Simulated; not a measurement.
# Sr2SnO4 (I4/mmm): Y_Sn, q = −1, part 2 of 3

Wanted: the geometry of Y_Sn at charge −1 in Sr2SnO4 (I4/mmm), and the states that it brings. We take a cell of 56 host atoms with 1 Sn taken out and 1 Y put in.

Plane-wave PAW DFT, PBEsol; relaxation and single points of a defect supercell at fixed charge in a uniform background.

So far: The structure; Geometry, PBEsol.

### Step 3. Single point

Level of this step: plane-wave PAW DFT, PBEsol; single point of a charged defect supercell on the structure relaxed with PBEsol.

This run also reports how far each state near the gap is spread.

Input file qm1.point/input.yaml:

```yaml
crystal:
  checkpoint: "../qm1.relax.run"
  host: checkpoint
total_charge: -1
basis:
  ecutwfc: 420
  xc_grid: 2
hamiltonian:
  xc: pbesol
kpoints:
  mp_grid: { grid: [1, 1, 1], shift: [0.25, 0.25, 0.25] }
scf:
  occupations: { method: fixed }
  max_iter: 100
output:
  forces: true
  eigenvalues: true
  charged_corrections:
    epsilon: [3.97, 3.97, 4.06]
    static_epsilon: [40.36, 40.36, 12.61]
    defect_position: [0.25, 0.75, 0.5]
  eigenstates: { localisation: true }
  populations: true
  band_densities: [{ bands: [v1, v1] }, { bands: [c1, c1] }]
  write_density: true
  write_potential: true
  volumetric_format: npy
checkpoint:
  read: "../qm1.relax.run"
  write: "../qm1.point.run"
  compress: false
  write_wavefunctions: false
  write_every: 100000
```

On the command line:

```
$ dft run input.yaml --threads 4 --pin off --max-ram 6594MiB --backend cpu --events-out ev --progress --plain --runs-dir out
```

Numbers of over 12 decimals in the logs are rounded to 6 here.

Output:

```text
[...]
crystal.checkpoint: the structure is that of <dir>, a `relax` run, at its step 13: its result, under pbesol at a charge of -1 e; 56 atoms read, 0 with a starting moment; crystal.structure_sha256 for this input is
[...]
Crystal: 56 atoms, lattice volume = 825.109 Å³
Basis set: ecut = 420 eV, 16097 PW (Γ), exchange–correlation on 120×120×180 points (8 copies of the dense FFT grid, shifted against one another)
Bands: 287, of which v1, the nominal top of the filled ones, is band 231 counted from 1 (230 counted from 0)
Symmetry: 1 space group operations
[...]
k-points: 1
[...]
Stability of the state it starts from, as read at its close in the unpolarized treatment: not read negative (Ritz values of 1 − χ₀K, real part plus size of imaginary part, from 1.1 to 1.3, by its mixing steps under no symmetry)
[...]
SCF iter   1: F=—  HF=-119316.218238 eV  |F-HF|=—  |Δ(HF+E_count)|=         —  Δρ=3.80e-6  dr2=8.66e-8  ethr=5.92e-11  ⟨swp⟩=3.0  Hψ=707  notcnv=0
[...]
SCF iter   2: F=-119316.218238 eV  HF=-119316.218238 eV  |F-HF|=2.37e-8  |Δ(HF+E_count)|=   3.16e-8  Δρ=2.05e-6  dr2=3.06e-8  ethr=1.87e-11  ⟨swp⟩=9.0  Hψ=1738  notcnv=0
SCF 1 converged in 2 iterations: F = -119316.218238 eV  dr2 = 3.06e-8
[...]
SCF converged after 2 iterations
Free energy (F): -119316.218238 eV
[...]
Internal energy: -119316.218238 eV  (E = F + TS)
E sigma→0 (E₀):  -119316.218238 eV
Fermi energy:    8.532652 eV
[...]
--- Forces (eV/Å), atoms counted from 1 ---
  atom   1  Sr     0.00174398    -0.00913346     0.00397241
  atom   2  Sr     0.00732880    -0.00532645     0.00523680
  atom   3  Sr    -0.00521243    -0.00237388    -0.00272299
  [... 8 atoms left out ...]
  atom  12  O      0.00055340     0.00057778    -0.00358108
  [... 2 atoms left out ...]
  atom  15  Sr    -0.00677841     0.01135397     0.00645061
  [... 4 atoms left out ...]
  atom  20  Y     -0.00061473     0.00147432     0.00049994
  [... 1 atom left out ...]
  atom  22  O     -0.00466129     0.00247285    -0.00279747
  [... 1 atom left out ...]
  atom  24  O      0.00543054    -0.00323326     0.00030289
  [... 1 atom left out ...]
  atom  26  O     -0.00067723    -0.00100053     0.00321746
  atom  27  O      0.00035295    -0.00016565    -0.00394865
  [... 15 atoms left out ...]
  atom  43  Sr     0.00737613     0.00214599     0.00424564
  [... 11 atoms left out ...]
  atom  55  O      0.00023483     0.00019617     0.00306091
  [... 1 atom left out ...]
  max |Σ_I F_I| component: 5.58e-6 eV/Å
[...]
F Makov-Payne    = n/a  (the rows are of the electrons' constant alone; dft place-levels tells what screens the charge)
[...]
--- Band table (eV) ---
[...]
--- Löwdin populations: 56 sites ---
  site symbol       q [e]
     0     Sr      8.2641
     1     Sr      8.2641
     2     Sr      8.2630
  [... 8 atoms left out ...]
    11      O      6.9375
  [... 2 atoms left out ...]
    14     Sr      8.2652
  [... 4 atoms left out ...]
    19      Y     10.3336
  [... 1 atom left out ...]
    21      O      7.1379
  [... 1 atom left out ...]
    23      O      7.1379
  [... 1 atom left out ...]
    25      O      6.9376
    26      O      6.9255
  [... 15 atoms left out ...]
    42     Sr      8.2629
  [... 11 atoms left out ...]
    54      O      6.9255
  [... 1 atom left out ...]
  spilling = 0.012605 (of n_electrons = 462.000000)
--- Band densities, each state counted as filled ---
  window                                       electrons  max residual (eV)  cut levels
  bands: [v1, v1]                               2.000000             2.6e-9           0
  bands: [c1, c1]                               2.000000             7.5e-5           0
```

The job ended after 15 s (4 threads of Arm Neoverse V2, shared host; peak memory 1.5 GiB).

From eigenstates.tsv, first k-point; energies on the run's zero. The participation number counts the atoms that a state is spread over, of 56; bands count from 0.

| spin | band | energy (eV) | occupation | participation | largest share on | share |
| --- | --- | --- | --- | --- | --- | --- |
| both | 225 | 8.146 | 2.00 | 12.6 | O8 | 0.16 |
| both | 226 | 8.156 | 2.00 | 24.2 | O22 | 0.08 |
| both | 227 | 8.212 | 2.00 | 14.1 | O24 | 0.14 |
| both | 228 | 8.242 | 2.00 | 14.4 | O24 | 0.14 |
| both | 229 | 8.357 | 2.00 | 8.4 | O24 | 0.21 |
| both | 230 | 8.533 | 2.00 | 3.9 | O24 | 0.35 |
| both | 231 | 12.068 | 0.00 | 26.5 | Sn19 | 0.07 |
| both | 232 | 12.754 | 0.00 | 23.5 | Sn34 | 0.12 |
| both | 233 | 13.468 | 0.00 | 41.4 | Sr44 | 0.04 |
| both | 234 | 13.625 | 0.00 | 44.8 | Sr43 | 0.03 |
| both | 235 | 13.680 | 0.00 | 28.0 | Sn5 | 0.08 |

Under PBEsol at one point at (¼, ¼, ¼), the highest filled state is spread over 4 of 56 atoms, and the lowest empty one, 3.54 eV above it, is spread over 27 of 56 atoms.

Löwdin populations of the atoms near the centre, and their excess over far atoms of the same element, which can also hold differences between inequivalent host sites (the log counts sites from 0):

| atom | distance from the centre (Å) | electrons | excess |
| --- | --- | --- | --- |
| Y20 | 0.00 | 10.334 | - |
| O27 | 2.13 | 6.925 | -0.139 |
| O55 | 2.13 | 6.925 | -0.139 |
| O26 | 2.16 | 6.938 | -0.127 |
| O12 | 2.16 | 6.938 | -0.127 |
| O22 | 2.24 | 7.138 | 0.074 |
| O24 | 2.24 | 7.138 | 0.074 |
| Sr3 | 3.34 | 8.263 | -0.001 |

Smooth density of the highest filled band in the ac plane at fractional y = 0.750, through the centre, with atoms of Sr and Y and O and Sn within 0.45 Å of it.

Values in Å⁻³, 13 rows by 16 columns, each cell a mean:
```
0.00 0.00 0.00 0.00 0.00 0.00 0.00 0.00 0.00 0.00 0.00 0.00 0.00 0.00 0.00 0.00
0.00 0.00 0.00 0.01 0.01 0.00 0.00 0.00 0.00 0.00 0.00 0.00 0.00 0.00 0.00 0.00
0.00 0.00 0.00 0.01 0.01 0.01 0.00 0.00 0.00 0.00 0.00 0.00 0.00 0.00 0.00 0.00
0.00 0.00 0.01 0.05 0.08 0.02 0.00 0.00 0.00 0.00 0.00 0.00 0.00 0.00 0.00 0.00
0.00 0.00 0.02 0.16 0.26 0.04 0.00 0.00 0.00 0.00 0.00 0.00 0.00 0.00 0.00 0.00
0.00 0.00 0.00 0.02 0.03 0.01 0.00 0.00 0.01 0.00 0.00 0.00 0.00 0.00 0.00 0.00
0.01 0.00 0.00 0.02 0.03 0.01 0.00 0.01 0.02 0.00 0.00 0.00 0.00 0.00 0.00 0.01
0.00 0.00 0.01 0.04 0.05 0.02 0.00 0.00 0.00 0.00 0.00 0.00 0.00 0.00 0.00 0.00
0.00 0.00 0.01 0.14 0.24 0.04 0.00 0.00 0.00 0.00 0.00 0.00 0.00 0.00 0.00 0.00
0.00 0.00 0.01 0.05 0.07 0.02 0.00 0.00 0.00 0.00 0.00 0.00 0.00 0.00 0.00 0.00
0.00 0.00 0.00 0.01 0.01 0.00 0.00 0.00 0.00 0.00 0.00 0.00 0.00 0.00 0.00 0.00
0.00 0.00 0.00 0.01 0.01 0.00 0.00 0.00 0.00 0.00 0.00 0.00 0.00 0.00 0.00 0.00
0.00 0.00 0.00 0.00 0.00 0.00 0.00 0.00 0.00 0.00 0.00 0.00 0.00 0.00 0.00 0.00
```
Columns run along a (8.1 Å), rows up along c (12.5 Å). Atoms in or near the plane, at fractional coordinates: Sr at (0.25, 0.14), Sr at (0.25, 0.86), Y at (0.25, 0.50), O at (0.25, 0.32), O at (0.25, 0.68), O at (0.00, 0.00), O at (0.99, 0.50), Sr at (0.75, 0.15), Sr at (0.75, 0.85), Sn at (0.75, 0.50), O at (0.75, 0.33), O at (0.75, 0.67), O at (0.50, 0.00), O at (0.51, 0.50).

Smooth density of the lowest empty band in the ac plane at fractional y = 0.750, through the centre, with atoms of Sr and Y and O and Sn within 0.45 Å of it.

Ten even steps from '_' (-0.001 Å⁻³) to '@' (0.056 Å⁻³), each cell a mean:
```
++::________________::++==..______________..==
______________________________________________
______________________________________________
______________________________________________
______________________________________________
______________________________________________
______________________________________________
____________..____________________..__________
__________________________________..__________
______________________________________________
______________________________________________
..____________________________________________
______________________________________________
______________________________________________
______________________________________________
__________________________________....________
__________..__________________________________
______________________________________________
______________________________________________
______________________________________________
______________________________________________
______________________________________________
..____________________....__________________..
@@==________________==@@##::______________..**
```
Columns run along a (8.1 Å), rows up along c (12.5 Å). Atoms in or near the plane, at fractional coordinates: Sr at (0.25, 0.14), Sr at (0.25, 0.86), Y at (0.25, 0.50), O at (0.25, 0.32), O at (0.25, 0.68), O at (0.00, 0.00), O at (0.99, 0.50), Sr at (0.75, 0.15), Sr at (0.75, 0.85), Sn at (0.75, 0.50), O at (0.75, 0.33), O at (0.75, 0.67), O at (0.50, 0.00), O at (0.51, 0.50).

Electrostatic potential energy in the ac plane at fractional y = 0.750, through the centre, with atoms of Sr and Y and O and Sn within 0.45 Å of it. With pseudopotentials it is smooth inside the atoms' cores, unlike the true potential.

Ten even steps from '_' (-87 eV) to '@' (14 eV), each cell a mean:
```
++##@@@@@@@@@@@@@@@@##++**%%@@@@@@@@@@@@@@%%**
@@@@@@@@%%####%%@@@@@@@@@@@@@@@@%%##%%@@@@@@@@
@@@@@@%%==....==%%@@@@@@@@@@%%**::..::**%%@@@@
@@@@@@##::____::##@@@@@@@@@@%%++______++%%@@@@
@@@@@@%%**====**%%@@@@@@@@@@@@##==--==##@@@@@@
@@@@@@@@@@@@@@@@@@@@@@@@@@@@@@@@@@%%@@@@@@@@@@
@@@@@@@@@@%%%%@@@@@@@@@@@@@@@@@@@@%%@@@@@@@@@@
@@@@@@@@%%****%%@@@@@@@@@@@@@@@@##++**@@@@@@@@
@@@@@@@@@@%%%%@@@@@@@@@@@@@@@@@@##**##@@@@@@@@
@@@@@@@@@@@@@@@@@@@@@@@@@@@@@@@@@@%%@@@@@@@@@@
%%@@@@%%##++++##%%@@@@@@@@@@@@%%%%%%%%%%@@@@%%
++##@@##==----==##@@##**++##%%%%@@@@@@%%%%##++
**%%@@%%++====++##@@%%****%%%%%%@@@@@@%%%%%%**
@@@@@@@@%%####%%@@@@@@@@@@@@@@%%%%%%%%%%@@@@@@
@@@@@@@@@@@@@@@@@@@@@@@@@@@@@@@@@@%%@@@@@@@@@@
@@@@@@@@@@####%%@@@@@@@@@@@@@@@@**++**@@@@@@@@
@@@@@@@@@@####%%@@@@@@@@@@@@@@@@##**##@@@@@@@@
@@@@@@@@@@@@@@@@@@@@@@@@@@@@@@@@@@@@@@@@@@@@@@
@@@@@@@@%%%%%%%%@@@@@@@@@@@@@@@@%%##%%%%@@@@@@
@@@@@@%%++....==%%@@@@@@@@@@%%**::__::**%%@@@@
@@@@@@##::____..##@@@@@@@@@@%%++______++%%@@@@
@@@@@@%%**----**%%@@@@@@@@@@@@%%++--++##@@@@@@
%%@@@@@@@@%%%%@@@@@@@@%%%%@@@@@@@@%%@@@@@@@@%%
==**@@@@@@@@@@@@@@@@**==++##@@@@@@@@@@@@@@%%++
```
Columns run along a (8.1 Å; values clipped at the 3rd and 97th percentile), rows up along c (12.5 Å). Atoms in or near the plane, at fractional coordinates: Sr at (0.25, 0.14), Sr at (0.25, 0.86), Y at (0.25, 0.50), O at (0.25, 0.32), O at (0.25, 0.68), O at (0.00, 0.00), O at (0.99, 0.50), Sr at (0.75, 0.15), Sr at (0.75, 0.85), Sn at (0.75, 0.50), O at (0.75, 0.33), O at (0.75, 0.67), O at (0.50, 0.00), O at (0.51, 0.50).

(Continued in part 3 of 3.)

[Logs are printed without paths, hosts, clocks, repeated set-up lines and the standing remarks that a program may print on its own settings, such as how far it seeks lower states.]

[Hosts, paths, dates, database ids (printed as entryN), source tags and the programs' standing remarks are cut or masked in the printed files.]

[A defect's name tells the site on which it was built; relaxed atoms can leave that site.]

[For some hosts the program warned that the k-mesh of the response run may be too coarse for force constants and the static dielectric constant; such warnings are not shown here.]
